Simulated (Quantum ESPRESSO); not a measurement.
# HfO2 (Fm-3m): what a setting does to the phonons, part 3 of 4

Aim: how the phonons of HfO2 (Fm-3m) move with one setting, and at what cost.

Quantum ESPRESSO 7.5; DFT LDA, scalar-relativistic, plane waves, PseudoDojo norm-conserving pseudopotentials.

So far. Step 6 (Modes with the sum rule): The rule moves no optical mode by more than 0.1 cm⁻¹. Step 7 (Modes along a direction of q (1 0 0)): The field moves one mode, from 259 to 645 cm⁻¹; the others stay. The relaxed cell has a = 4.962 Å (conventional setting).

## (9) Zone-centre response, k mesh 4×4×4

It starts from a fresh copy of the ground state of step 8.

Contents of ph.in:

```
phonons
 &inputph
    prefix='x',
    outdir='./tmp',
    fildyn='s.dyn',
    tr2_ph=1.0d-18,
    epsil=.true.,
 /
0.000000000000 0.000000000000 0.000000000000
```

Started as:

```
OMP_NUM_THREADS=1 mpirun -n 8 ph.x -nk 8 -in ph.in > ph.out
```

The program printed:

```text
[banners, grids, parts of the stress and lines that vanish by symmetry left out]
[banner, memory and clock lines left out]
Program PHONON v.7.5

[...]
Exchange-correlation= PW
                           (   1   4   0   0   0   0   0)
[...]
kinetic-energy cut-off    =      92.0000  Ry
     charge density cut-off    =     368.0000  Ry
     convergence threshold     =      1.0E-18
[...]
Exchange-correlation= PW
                           (   1   4   0   0   0   0   0)
[...]
q = (   0.0000000   0.0000000   0.0000000 )
     49 Sym.Ops. (with q -> -q+G )
     G cutoff =  819.5009  (  24597 G-vectors)     FFT grid: ( 45, 45, 45)
     number of k points=     8
[...]
Mode symmetry, O_h (m-3m)  point group:
[...]
Dielectric constant
[...]
End of electric fields calculation
          Dielectric constant in cartesian axis
          (       5.248566343       0.000000000       0.000000000 )
[...]
Effective charges Sum: Mean:       -0.01033
[...]
Effective charges (d Force / dE) in cartesian axis with asr applied:
           atom    1  Hf    Mean Z*:        5.55628
[...]
atom    2  O     Mean Z*:       -2.77814
[...]
atom    3  O     Mean Z*:       -2.77814
[...]
q = (    0.000000000   0.000000000   0.000000000 )
[...]
freq (    1) =       0.024379 [THz] =       0.813188 [cm-1]
     freq (    2) =       0.024379 [THz] =       0.813188 [cm-1]
     freq (    3) =       0.024379 [THz] =       0.813188 [cm-1]
     freq (    4) =       7.733540 [THz] =     257.963124 [cm-1]
     freq (    5) =       7.733540 [THz] =     257.963124 [cm-1]
     freq (    6) =       7.733540 [THz] =     257.963124 [cm-1]
     freq (    7) =      18.325754 [THz] =     611.281355 [cm-1]
     freq (    8) =      18.325754 [THz] =     611.281355 [cm-1]
     freq (    9) =      18.325754 [THz] =     611.281355 [cm-1]
[...]
Mode symmetry, O_h (m-3m)  point group:
     freq (   1-   3) =          0.8  [cm-1]   --> T_1u G_15  G_4- I
     freq (   4-   6) =        258.0  [cm-1]   --> T_1u G_15  G_4- I
     freq (   7-   9) =        611.3  [cm-1]   --> T_2g G_25' G_5+ R
```

It took 45 s on 8 MPI ranks of Arm Neoverse V1, shared host; 5.9 min of CPU time.

## (10) Self-consistent run for the response, k mesh 6×6×6

Contents of scf.in:

```
 &control
    calculation='scf',
    prefix='x',
    outdir='./tmp',
    pseudo_dir='./pseudo',
    tprnfor=.true.,
    tstress=.true.,
 /
 &system
    ibrav=2,
    celldm(1)=9.37628227,
    nat=3,
    ntyp=2,
    ecutwfc=92.0,
    occupations='fixed',
    nbnd=14,
 /
 &electrons
    conv_thr=1.0d-12,
    mixing_beta=0.7,
    electron_maxstep=100,
 /
ATOMIC_SPECIES
 Hf    178.4900  Hf.upf
 O      15.9990  O.upf
ATOMIC_POSITIONS crystal
 Hf     0.000000000   0.000000000   0.000000000
 O      0.750000000   0.750000000   0.750000000
 O      0.250000000   0.250000000   0.250000000
K_POINTS automatic
 6 6 6 0 0 0
```

Started as:

```
OMP_NUM_THREADS=1 mpirun -n 8 pw.x -nk 8 -in scf.in > scf.out
```

The program printed:

```text
[banners, grids, parts of the stress and lines that vanish by symmetry left out]
[banner, memory and clock lines left out]
Program PWSCF v.7.5

[...]
kinetic-energy cutoff     =      92.0000  Ry
     charge density cutoff     =     368.0000  Ry
     scf convergence threshold =      1.0E-12
[...]
Exchange-correlation= SLA  PW   NOGX NOGC
                           (   1   4   0   0   0   0   0)
[...]
48 Sym. Ops., with inversion, found
[...]
number of k points=    16
[...]
End of self-consistent calculation
[...]
highest occupied, lowest unoccupied level (ev):    13.0529   16.8501
!    total energy              =    -179.42100745 Ry
[...]
convergence has been achieved in  20 iterations
[...]
atom    1 type  1   force =    -0.00000000   -0.00000000   -0.00000000
     atom    2 type  2   force =    -0.00000000    0.00000000    0.00000000
     atom    3 type  2   force =     0.00000000    0.00000000    0.00000000
     Total force =     0.000000     Total SCF correction =     0.000000
[...]
total   stress  (Ry/bohr**3)                   (kbar)     P=       -0.02
[...]
XML data file, charge density, pseudopotentials, collected wavefunctions
```

Run time: 5.9 s. Hardware: 8 MPI ranks.

## (11) Zone-centre response, k mesh 6×6×6

It starts from a fresh copy of the ground state of step 10.

ph.in is that of step 9.

Started as:

```
OMP_NUM_THREADS=1 mpirun -n 8 ph.x -nk 8 -in ph.in > ph.out
```

The program printed:

```text
[banners, grids, parts of the stress and lines that vanish by symmetry left out]
[banner, memory and clock lines left out]
Program PHONON v.7.5

[...]
Exchange-correlation= PW
                           (   1   4   0   0   0   0   0)
[...]
kinetic-energy cut-off    =      92.0000  Ry
     charge density cut-off    =     368.0000  Ry
     convergence threshold     =      1.0E-18
[...]
Exchange-correlation= PW
                           (   1   4   0   0   0   0   0)
[...]
q = (   0.0000000   0.0000000   0.0000000 )
     49 Sym.Ops. (with q -> -q+G )
     G cutoff =  819.5009  (  24597 G-vectors)     FFT grid: ( 45, 45, 45)
     number of k points=    16
[...]
Mode symmetry, O_h (m-3m)  point group:
[...]
Dielectric constant
[...]
End of electric fields calculation
          Dielectric constant in cartesian axis
          (       5.229886199      -0.000000000       0.000000000 )
[...]
Effective charges Sum: Mean:        0.00040
[...]
Effective charges (d Force / dE) in cartesian axis with asr applied:
           atom    1  Hf    Mean Z*:        5.54658
[...]
atom    2  O     Mean Z*:       -2.77329
[...]
atom    3  O     Mean Z*:       -2.77329
[...]
q = (    0.000000000   0.000000000   0.000000000 )
[...]
freq (    1) =      -0.017992 [THz] =      -0.600162 [cm-1]
     freq (    2) =      -0.017992 [THz] =      -0.600162 [cm-1]
     freq (    3) =      -0.017992 [THz] =      -0.600162 [cm-1]
     freq (    4) =       7.756603 [THz] =     258.732437 [cm-1]
     freq (    5) =       7.756603 [THz] =     258.732437 [cm-1]
     freq (    6) =       7.756603 [THz] =     258.732437 [cm-1]
     freq (    7) =      18.333614 [THz] =     611.543552 [cm-1]
     freq (    8) =      18.333614 [THz] =     611.543552 [cm-1]
     freq (    9) =      18.333614 [THz] =     611.543552 [cm-1]
[...]
Mode symmetry, O_h (m-3m)  point group:
     freq (   1-   3) =         -0.6  [cm-1]   --> T_1u G_15  G_4- I
     freq (   4-   6) =        258.7  [cm-1]   --> T_1u G_15  G_4- I
     freq (   7-   9) =        611.5  [cm-1]   --> T_2g G_25' G_5+ R
```

The job ended after 81 s (8 MPI ranks).

## (12) Zone-centre response, k mesh 8×8×8

It starts from a fresh copy of the ground state of step 4.

ph.in is that of step 11.

The program printed:

```text
[banners, grids, parts of the stress and lines that vanish by symmetry left out]
[banner, memory and clock lines left out]
Program PHONON v.7.5

[...]
Exchange-correlation= PW
                           (   1   4   0   0   0   0   0)
[...]
kinetic-energy cut-off    =      92.0000  Ry
     charge density cut-off    =     368.0000  Ry
     convergence threshold     =      1.0E-18
[...]
Exchange-correlation= PW
                           (   1   4   0   0   0   0   0)
[...]
q = (   0.0000000   0.0000000   0.0000000 )
     49 Sym.Ops. (with q -> -q+G )
     G cutoff =  819.5009  (  24597 G-vectors)     FFT grid: ( 45, 45, 45)
     number of k points=    29
[...]
Mode symmetry, O_h (m-3m)  point group:
[...]
Dielectric constant
[...]
End of electric fields calculation
          Dielectric constant in cartesian axis
          (       5.228114848      -0.000000000      -0.000000000 )
[...]
Effective charges Sum: Mean:        0.00054
[...]
Effective charges (d Force / dE) in cartesian axis with asr applied:
           atom    1  Hf    Mean Z*:        5.54583
[...]
atom    2  O     Mean Z*:       -2.77291
[...]
atom    3  O     Mean Z*:       -2.77291
[...]
q = (    0.000000000   0.000000000   0.000000000 )
[...]
freq (    1) =       0.031399 [THz] =       1.047363 [cm-1]
     freq (    2) =       0.031399 [THz] =       1.047363 [cm-1]
     freq (    3) =       0.031399 [THz] =       1.047363 [cm-1]
     freq (    4) =       7.758073 [THz] =     258.781468 [cm-1]
     freq (    5) =       7.758073 [THz] =     258.781468 [cm-1]
     freq (    6) =       7.758073 [THz] =     258.781468 [cm-1]
     freq (    7) =      18.334083 [THz] =     611.559184 [cm-1]
     freq (    8) =      18.334083 [THz] =     611.559184 [cm-1]
     freq (    9) =      18.334083 [THz] =     611.559184 [cm-1]
[...]
Mode symmetry, O_h (m-3m)  point group:
     freq (   1-   3) =          1.0  [cm-1]   --> T_1u G_15  G_4- I
     freq (   4-   6) =        258.8  [cm-1]   --> T_1u G_15  G_4- I
     freq (   7-   9) =        611.6  [cm-1]   --> T_2g G_25' G_5+ R
```

Elapsed: 2.6 min, on 8 MPI ranks; 21 min of CPU time.

The highest optical mode without the LO-TO term lies at 611.6 cm⁻¹, +0.0 from the run before, and the lowest at 258.8 cm⁻¹.

## (13) Ground state, k mesh 10×10×10

Changes to scf.in since step 10:

```diff
@@ -30,2 +30,2 @@
 K_POINTS automatic
- 6 6 6 0 0 0
+ 10 10 10 0 0 0
```

Started as:

```
OMP_NUM_THREADS=1 mpirun -n 8 pw.x -nk 8 -in scf.in > scf.out
```

The program printed:

```text
[banners, grids, parts of the stress and lines that vanish by symmetry left out]
[banner, memory and clock lines left out]
Program PWSCF v.7.5

[...]
kinetic-energy cutoff     =      92.0000  Ry
     charge density cutoff     =     368.0000  Ry
     scf convergence threshold =      1.0E-12
[...]
Exchange-correlation= SLA  PW   NOGX NOGC
                           (   1   4   0   0   0   0   0)
[...]
48 Sym. Ops., with inversion, found
[...]
number of k points=    47
[...]
End of self-consistent calculation
[...]
highest occupied, lowest unoccupied level (ev):    13.0529   16.8501
!    total energy              =    -179.42100946 Ry
[...]
convergence has been achieved in  17 iterations
[...]
atom    1 type  1   force =    -0.00000000   -0.00000000    0.00000000
     atom    2 type  2   force =     0.00000000    0.00000000   -0.00000000
     atom    3 type  2   force =    -0.00000000   -0.00000000    0.00000000
     Total force =     0.000000     Total SCF correction =     0.000000
[...]
total   stress  (Ry/bohr**3)                   (kbar)     P=       -0.02
[...]
XML data file, charge density, pseudopotentials, collected wavefunctions
```

It took 13 s on 8 MPI ranks.

## (14) Zone-centre response, k mesh 10×10×10

It starts from a fresh copy of the ground state of step 13.

ph.in is that of step 12.

Started as:

```
OMP_NUM_THREADS=1 mpirun -n 8 ph.x -nk 8 -in ph.in > ph.out
```

The program printed:

```text
[banners, grids, parts of the stress and lines that vanish by symmetry left out]
[banner, memory and clock lines left out]
Program PHONON v.7.5

[...]
Exchange-correlation= PW
                           (   1   4   0   0   0   0   0)
[...]
kinetic-energy cut-off    =      92.0000  Ry
     charge density cut-off    =     368.0000  Ry
     convergence threshold     =      1.0E-18
[...]
Exchange-correlation= PW
                           (   1   4   0   0   0   0   0)
[...]
q = (   0.0000000   0.0000000   0.0000000 )
     49 Sym.Ops. (with q -> -q+G )
     G cutoff =  819.5009  (  24597 G-vectors)     FFT grid: ( 45, 45, 45)
     number of k points=    47
[...]
Mode symmetry, O_h (m-3m)  point group:
[...]
Dielectric constant
[...]
End of electric fields calculation
          Dielectric constant in cartesian axis
          (       5.228219526      -0.000000000      -0.000000000 )
[...]
Effective charges Sum: Mean:        0.00032
[...]
Effective charges (d Force / dE) in cartesian axis with asr applied:
           atom    1  Hf    Mean Z*:        5.54580
[...]
atom    2  O     Mean Z*:       -2.77290
[...]
atom    3  O     Mean Z*:       -2.77290
[...]
q = (    0.000000000   0.000000000   0.000000000 )
[...]
freq (    1) =       0.020438 [THz] =       0.681752 [cm-1]
     freq (    2) =       0.020438 [THz] =       0.681752 [cm-1]
     freq (    3) =       0.020438 [THz] =       0.681752 [cm-1]
     freq (    4) =       7.757920 [THz] =     258.776362 [cm-1]
     freq (    5) =       7.757920 [THz] =     258.776362 [cm-1]
     freq (    6) =       7.757920 [THz] =     258.776362 [cm-1]
     freq (    7) =      18.333990 [THz] =     611.556078 [cm-1]
     freq (    8) =      18.333990 [THz] =     611.556078 [cm-1]
     freq (    9) =      18.333990 [THz] =     611.556078 [cm-1]
[...]
Mode symmetry, O_h (m-3m)  point group:
     freq (   1-   3) =          0.7  [cm-1]   --> T_1u G_15  G_4- I
     freq (   4-   6) =        258.8  [cm-1]   --> T_1u G_15  G_4- I
     freq (   7-   9) =        611.6  [cm-1]   --> T_2g G_25' G_5+ R
```

Wall time 3.9 min (8 MPI ranks); 31 min of CPU time.

The highest optical mode without the LO-TO term lies at 611.6 cm⁻¹, +0.0 from the run before, and the lowest at 258.8 cm⁻¹.

## (15) Self-consistent run for the response, k mesh 12×12×12

Changes to scf.in since step 13:

```diff
@@ -30,2 +30,2 @@
 K_POINTS automatic
- 10 10 10 0 0 0
+ 12 12 12 0 0 0
```

Started as:

```
OMP_NUM_THREADS=1 mpirun -n 8 pw.x -nk 8 -in scf.in > scf.out
```

The program printed:

```text
[banners, grids, parts of the stress and lines that vanish by symmetry left out]
[banner, memory and clock lines left out]
Program PWSCF v.7.5

[...]
kinetic-energy cutoff     =      92.0000  Ry
     charge density cutoff     =     368.0000  Ry
     scf convergence threshold =      1.0E-12
[...]
Exchange-correlation= SLA  PW   NOGX NOGC
                           (   1   4   0   0   0   0   0)
[...]
48 Sym. Ops., with inversion, found
[...]
number of k points=    72
[...]
End of self-consistent calculation
[...]
highest occupied, lowest unoccupied level (ev):    13.0529   16.8501
!    total energy              =    -179.42100949 Ry
[...]
convergence has been achieved in  22 iterations
[...]
atom    1 type  1   force =     0.00000000    0.00000000    0.00000000
     atom    2 type  2   force =    -0.00000000   -0.00000000    0.00000000
     atom    3 type  2   force =     0.00000000    0.00000000    0.00000000
     Total force =     0.000000     Total SCF correction =     0.000000
[...]
total   stress  (Ry/bohr**3)                   (kbar)     P=       -0.02
[...]
XML data file, charge density, pseudopotentials, collected wavefunctions
```

The job ended after 23 s (8 MPI ranks).

## (16) Zone-centre response, k mesh 12×12×12

It starts from a fresh copy of the ground state of step 15.

ph.in is that of step 14.

Started as:

```
OMP_NUM_THREADS=1 mpirun -n 8 ph.x -nk 8 -in ph.in > ph.out
```

The program printed:

```text
[banners, grids, parts of the stress and lines that vanish by symmetry left out]
[banner, memory and clock lines left out]
Program PHONON v.7.5

[...]
Exchange-correlation= PW
                           (   1   4   0   0   0   0   0)
[...]
kinetic-energy cut-off    =      92.0000  Ry
     charge density cut-off    =     368.0000  Ry
     convergence threshold     =      1.0E-18
[...]
Exchange-correlation= PW
                           (   1   4   0   0   0   0   0)
[...]
q = (   0.0000000   0.0000000   0.0000000 )
     49 Sym.Ops. (with q -> -q+G )
     G cutoff =  819.5009  (  24597 G-vectors)     FFT grid: ( 45, 45, 45)
     number of k points=    72
[...]
Mode symmetry, O_h (m-3m)  point group:
[...]
Dielectric constant
[...]
End of electric fields calculation
          Dielectric constant in cartesian axis
          (       5.228361185       0.000000000       0.000000000 )
[...]
Effective charges Sum: Mean:        0.00020
[...]
Effective charges (d Force / dE) in cartesian axis with asr applied:
           atom    1  Hf    Mean Z*:        5.54582
[...]
atom    2  O     Mean Z*:       -2.77291
[...]
atom    3  O     Mean Z*:       -2.77291
[...]
q = (    0.000000000   0.000000000   0.000000000 )
[...]
freq (    1) =      -0.020171 [THz] =      -0.672847 [cm-1]
     freq (    2) =      -0.020171 [THz] =      -0.672847 [cm-1]
     freq (    3) =      -0.020171 [THz] =      -0.672847 [cm-1]
     freq (    4) =       7.757493 [THz] =     258.762119 [cm-1]
     freq (    5) =       7.757493 [THz] =     258.762119 [cm-1]
     freq (    6) =       7.757493 [THz] =     258.762119 [cm-1]
     freq (    7) =      18.333783 [THz] =     611.549189 [cm-1]
     freq (    8) =      18.333783 [THz] =     611.549189 [cm-1]
     freq (    9) =      18.333783 [THz] =     611.549189 [cm-1]
[...]
Mode symmetry, O_h (m-3m)  point group:
     freq (   1-   3) =         -0.7  [cm-1]   --> T_1u G_15  G_4- I
     freq (   4-   6) =        258.8  [cm-1]   --> T_1u G_15  G_4- I
     freq (   7-   9) =        611.5  [cm-1]   --> T_2g G_25' G_5+ R
```

The job ended after 6 min (8 MPI ranks; 48 min of CPU time).

The highest optical mode without the LO-TO term lies at 611.5 cm⁻¹, -0.0 from the run before, and the lowest at 258.8 cm⁻¹.

## (17) Self-consistent run for the response, k mesh 14×14×14

Changes to scf.in since step 15:

```diff
@@ -30,2 +30,2 @@
 K_POINTS automatic
- 12 12 12 0 0 0
+ 14 14 14 0 0 0
```

Started as:

```
OMP_NUM_THREADS=1 mpirun -n 8 pw.x -nk 8 -in scf.in > scf.out
```

The program printed:

```text
[banners, grids, parts of the stress and lines that vanish by symmetry left out]
[banner, memory and clock lines left out]
Program PWSCF v.7.5

[...]
kinetic-energy cutoff     =      92.0000  Ry
     charge density cutoff     =     368.0000  Ry
     scf convergence threshold =      1.0E-12
[...]
Exchange-correlation= SLA  PW   NOGX NOGC
                           (   1   4   0   0   0   0   0)
[...]
48 Sym. Ops., with inversion, found
[...]
number of k points=   104
[...]
End of self-consistent calculation
[...]
highest occupied, lowest unoccupied level (ev):    13.0529   16.8501
!    total energy              =    -179.42100947 Ry
[...]
convergence has been achieved in  21 iterations
[...]
atom    1 type  1   force =     0.00000000    0.00000000    0.00000000
     atom    2 type  2   force =     0.00000000    0.00000000    0.00000000
     atom    3 type  2   force =     0.00000000    0.00000000    0.00000000
     Total force =     0.000000     Total SCF correction =     0.000000
[...]
total   stress  (Ry/bohr**3)                   (kbar)     P=       -0.02
[...]
XML data file, charge density, pseudopotentials, collected wavefunctions
```

Elapsed: 33 s, on 8 MPI ranks; 4.3 min of CPU time.

## (18) Linear response at Γ, k mesh 14×14×14

It starts from a fresh copy of the ground state of step 17.

ph.in is that of step 16.

Started as:

```
OMP_NUM_THREADS=1 mpirun -n 8 ph.x -nk 8 -in ph.in > ph.out
```

The program printed:

```text
[banners, grids, parts of the stress and lines that vanish by symmetry left out]
[banner, memory and clock lines left out]
Program PHONON v.7.5

[...]
Exchange-correlation= PW
                           (   1   4   0   0   0   0   0)
[...]
kinetic-energy cut-off    =      92.0000  Ry
     charge density cut-off    =     368.0000  Ry
     convergence threshold     =      1.0E-18
[...]
Exchange-correlation= PW
                           (   1   4   0   0   0   0   0)
[...]
q = (   0.0000000   0.0000000   0.0000000 )
     49 Sym.Ops. (with q -> -q+G )
     G cutoff =  819.5009  (  24597 G-vectors)     FFT grid: ( 45, 45, 45)
     number of k points=   104
[...]
Mode symmetry, O_h (m-3m)  point group:
[...]
Dielectric constant
[...]
End of electric fields calculation
          Dielectric constant in cartesian axis
          (       5.228433702      -0.000000000      -0.000000000 )
[...]
Effective charges Sum: Mean:        0.00014
[...]
Effective charges (d Force / dE) in cartesian axis with asr applied:
           atom    1  Hf    Mean Z*:        5.54582
[...]
atom    2  O     Mean Z*:       -2.77291
[...]
atom    3  O     Mean Z*:       -2.77291
[...]
q = (    0.000000000   0.000000000   0.000000000 )
[...]
freq (    1) =       0.026652 [THz] =       0.889020 [cm-1]
     freq (    2) =       0.026652 [THz] =       0.889020 [cm-1]
     freq (    3) =       0.026652 [THz] =       0.889020 [cm-1]
     freq (    4) =       7.758065 [THz] =     258.781196 [cm-1]
     freq (    5) =       7.758065 [THz] =     258.781196 [cm-1]
     freq (    6) =       7.758065 [THz] =     258.781196 [cm-1]
     freq (    7) =      18.334062 [THz] =     611.558493 [cm-1]
     freq (    8) =      18.334062 [THz] =     611.558493 [cm-1]
     freq (    9) =      18.334062 [THz] =     611.558493 [cm-1]
[...]
Mode symmetry, O_h (m-3m)  point group:
     freq (   1-   3) =          0.9  [cm-1]   --> T_1u G_15  G_4- I
     freq (   4-   6) =        258.8  [cm-1]   --> T_1u G_15  G_4- I
     freq (   7-   9) =        611.6  [cm-1]   --> T_2g G_25' G_5+ R
```

Elapsed: 8.6 min, on 8 MPI ranks; 69 min of CPU time.

The highest optical mode without the LO-TO term lies at 611.6 cm⁻¹, +0.0 from the run before, and the lowest at 258.8 cm⁻¹.

[end of part 3 of 4]

[Host names and launcher messages were left out of these logs when they were recorded.]

[Logs are printed without paths, hosts, clocks, repeated set-up lines and the standing remarks that a program may print on its own settings, such as how far it seeks lower states.]

[Hosts, paths, dates, database ids (printed as entryN), source tags and the programs' standing remarks are cut or masked in the printed files.]
